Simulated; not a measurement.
# Te2Mo: what the settings do to the optical spectrum

How far do the settings move the optical read-outs of Te2Mo?

Calculated with an electronic-structure code; DFT, PBE, plane-wave PAW, default files, scalar-relativistic, independent-particle optical response without local fields.

This is a report of a sequence of runs, with most program output left out.

### Step 1. Set-up

The cell holds 3 atoms: 2 Te and 1 Mo. Cell: a = 3.518 Å, b = 6.094 Å, c = 31.010 Å, α = 90.0°, β = 90.0°, γ = 30.0°. It derives from Te2Mo. One layer cut from layered Te2Mo. Vacuum lies along c. The height across the vacuum is the one that the program set for its solve, not the one typed.

### Step 2. Relaxation

Spectra hang on bond lengths, so the cell is first brought to its minimum.

This step: DFT, PBE, plane-wave PAW, default files, scalar-relativistic, relaxation.

File input.yaml:

```yaml
crystal:
  lattice:
    - [3.5182, 0.0, 0.0]
    - [5.2773, 3.04685058, 0.0]
    - [0.0, 0.0, 19.6051888]
  atoms:
    - { symbol: Te, position: [0.0, 0.0, 0.59194476] }
    - { symbol: Te, position: [0.0, 0.0, 0.40805524] }
    - { symbol: Mo, position: [0.0, 0.66666667, 0.5] }
  periodic: [true, true, false]
kpoints:
  mp_grid: { grid: [15, 15, 1] }
scf:
  occupations: { method: fermi_dirac, width: 0.05 }
hamiltonian:
  xc: pbe
  pseudopotentials: { kind: paw }
output:
  forces: true
  stress: true
relax:
  f_tol: 0.02
  max_steps: 50
  cell: {}
```

Command:

```sh
> dft run input.yaml --threads 4 --pin off --max-ram 8192MiB --backend cpu --events-out ev --progress --plain --runs-dir out
```

It took 30 s on 4 threads of Arm Neoverse V2, shared host; peak memory 0.75 GiB.

With the open boundary the program solves in a cell lengthened to 31.0 Å along the normal; volumes below are of that cell.

Step by step:

| step | energy less that of the first step (eV) | largest force component (eV/Å) | volume (Å³) |
| --- | --- | --- | --- |
| 1 | 0.0000 | 0.2624 | 332.41 |
| 2 | 0.0156 | 0.5823 | 340.03 |
| 3 | -0.0112 | 0.0080 | 336.58 |
| 4 | -0.0121 | 0.0305 | 340.11 |
| 5 | -0.0123 | 0.0027 | 339.42 |
| 6* | -0.0126 | 0.0027 | 339.42 |

Relaxation steps marked * repeat the geometry before them on a plane-wave basis chosen anew for their cell, so energy and pressure can jump there. Relaxation step 2 was tried and not accepted.

Forces are held to the 12 operations that the run works with; a distortion that breaks them can't arise in this run.

| cell as run | before | after | change |
| --- | --- | --- | --- |
| a (Å) | 3.518 | 3.555 | +1.0 % |
| b (Å) | 6.094 | 6.158 | +1.0 % |

Final coordinates:

```
Te Mo
1.0
     3.55509    0.00000    0.00000
     5.33264    3.07880    0.00000
     0.00000    0.00000   31.01038
Te Mo
2 1
Cartesian
  0.0000 0.0000 11.6107
  0.0000 0.0000 7.9945
  3.5551 2.0525 9.8026
```

The relaxation ends with a largest force component of 0.0027 eV/Å.

### Step 3. Spectrum

The spectrum is a sum over vertical transitions between filled and empty bands at the fixed density, so many empty bands are needed.

This step: DFT, PBE, plane-wave PAW, default files, scalar-relativistic, independent-particle optical response without local fields.

File input.yaml:

```yaml
crystal:
  lattice:
    - [3.5550930992, 0.0, 0.0]
    - [5.3326396489, 3.0788009368, 0.0]
    - [0.0, 0.0, 18.62]
  atoms:
    - { symbol: Te, position: [0.0, 0.0, 0.5971056178] }
    - { symbol: Te, position: [0.0, 0.0, 0.4028943822] }
    - { symbol: Mo, position: [0.0, 0.6666666667, 0.5] }
kpoints:
  mp_grid: { grid: [15, 15, 1] }
scf:
  occupations: { method: fixed }
hamiltonian:
  xc: pbe
  pseudopotentials: { kind: paw }
output:
  optics:
    e_range: [0, 20]
    de: 0.05
    sigma: 0.15
    nscf_kmesh: { grid: [27, 27, 1] }
    bands: { spectra_wanted_up_to: 20 }
```

Wall time 83 s (4 threads); peak memory 1.7 GiB.

Read-outs, printed or worked out from the files:

| Quantity | Value |
| --- | --- |
| static polarisability along x | 10.99 Å |
| onset (0.5 % absorbance, or the direct gap if higher) | 1.078 eV |
| strongest absorbance peak | 4.885 eV |
| peak absorbance | 22.97 % |
| least direct gap on the mesh | 1.078 eV |
| bands summed | 96 |
| spectra valid up to | 26.17 eV |
| program's estimate of the k-sum error in Im epsilon | 0.48 % |
| electrons in the f-sum | 32.40 |

The absorbance of the free sheet, E ∥ x or y has structure finer than the step of the table below, so its rows give means over 0.5 eV, whole bins alone (the curve runs from 0 to 20 eV). Peaks (eV: height): 1.75: 16.1, 2.90: 22.0, 4.90: 22.9, 8.45: 20.9.

Table of absorbance of the free sheet, E ∥ x or y by photon energy; means over each step:

photon energy (eV), absorbance of the free sheet, E ∥ x or y (%) and a bar:
```
      0.5        0.0 
      1.0        1.5 ##
      1.5        8.0 ###########
      2.0       11.6 #################
      2.5       13.4 ###################
      3.0       21.0 ##############################
      3.5       19.6 ############################
      4.0       15.3 ######################
      4.5       18.2 ##########################
      5.0       18.6 ###########################
      5.5        7.3 ##########
      6.0        6.5 #########
      6.5        6.3 #########
      7.0        6.2 #########
      7.5        9.0 #############
      8.0       13.6 ###################
      8.5       19.3 ############################
      9.0       15.2 ######################
      9.5       12.4 ##################
     10.0        9.8 ##############
     10.5        8.4 ############
     11.0        8.7 ############
     11.5        6.6 #########
     12.0        7.7 ###########
     12.5        7.2 ##########
     13.0        6.1 #########
     13.5        5.7 ########
     14.0        4.8 #######
     14.5        4.6 #######
     15.0        4.0 ######
     15.5        3.0 ####
     16.0        2.7 ####
     16.5        2.9 ####
     17.0        2.6 ####
     17.5        2.3 ###
     18.0        2.1 ###
     18.5        1.9 ###
     19.0        1.9 ###
     19.5        1.5 ##
```

### Step 4. Scissors of 0.5 eV

A scissors shift moves all empty bands up rigidly, as a cheap stand-in for the quasiparticle correction.

input.yaml, as its differences from that of step 3:

```diff
@@ -21,2 +21,3 @@
     sigma: 0.15
+    scissors: 0.5
     nscf_kmesh: { grid: [27, 27, 1] }
```

The job ended after 73 s (4 threads; peak memory 1.7 GiB; 4.8 min of CPU time).

This step gave:

```
static polarisability along x                         : 9.195 Å
onset (0.5 % absorbance, or the direct gap if higher) : 1.578 eV
strongest absorbance peak                             : 3.410 eV
peak absorbance                                       : 24.68 %
least direct gap on the mesh                          : 1.578 eV
bands summed                                          : 93
spectra valid up to                                   : 26.23 eV
electrons in the f-sum                                : 31.71
```

The absorbance of the free sheet has structure finer than the step of the table below, so its rows give means over 1 eV, whole bins alone (the curve runs from 0 to 20 eV). Peaks (eV: height): base run 1.8: 16.1, 2.9: 22.0, 4.9: 22.9, 8.4: 20.9; scissors of 0.5 eV 2.2: 19.7, 3.4: 24.7, 5.4: 24.6, 8.9: 21.8.

The runs together. Absorbance of the free sheet against photon energy; means over each step:

| photon energy (eV) | base run (%) | scissors of 0.5 eV (%) |
| --- | --- | --- |
| 1 | 1.94 | 0.0868 |
| 2 | 11.3 | 10.1 |
| 3 | 19.3 | 16.8 |
| 4 | 16.9 | 21.0 |
| 5 | 16.2 | 19.8 |
| 6 | 6.31 | 9.89 |
| 7 | 6.66 | 6.97 |
| 8 | 14.4 | 9.68 |
| 9 | 15.6 | 18.1 |
| 10 | 9.89 | 12.8 |
| 11 | 8.25 | 9.13 |
| 12 | 7.29 | 7.55 |
| 13 | 6.32 | 7.35 |
| 14 | 4.89 | 5.77 |
| 15 | 3.90 | 4.67 |
| 16 | 2.78 | 3.22 |
| 17 | 2.61 | 2.92 |
| 18 | 2.11 | 2.40 |
| 19 | 1.83 | 1.99 |

The static polarisability goes from 11.0 to 9.19 Å, the least direct gap goes from 1.08 to 1.58 eV, the onset goes from 1.08 to 1.58 eV and the strongest peak, at 4.88 eV before, now lies at 3.41 eV, at about the same cost.

### Step 5. Outcome

```json
{
 "static polarisability along x": "11.0 Å",
 "onset (0.5 % absorbance, or the direct gap if higher)": "1.08 eV",
 "strongest absorbance peak": "4.88 eV",
 "peak absorbance": "23.0 %"
}
```

In words: The static polarisability moves in “scissors of 0.5 eV” (-16 %). Lines 0.15 eV wide carry a tail of absorption under the direct gap, past the threshold already at 0.96 eV. Excitons and phonon-assisted transitions are missing, and so are local fields; PBE gaps are as a rule too small, which pulls the onset down and the polarisability up. In the base run ε includes the program's bounded estimate of what the bands above those summed add. Spin-orbit coupling is left out although heavy atoms are present. In the base run the cell is 18.6 Å high, and the in-plane polarisability is (ε − 1) times that height over 4π; a run in another cell uses its own height. Besides steps told in other documents, this task had 1 step that the program refused or didn't finish; those not told in a step above aren't shown.

[Logs are printed without paths, hosts, clocks, repeated set-up lines and the standing remarks that a program may print on its own settings, such as how far it seeks lower states.]

[Hosts, paths, dates, database ids (printed as entryN), source tags and the programs' standing remarks are cut or masked in the printed files.]
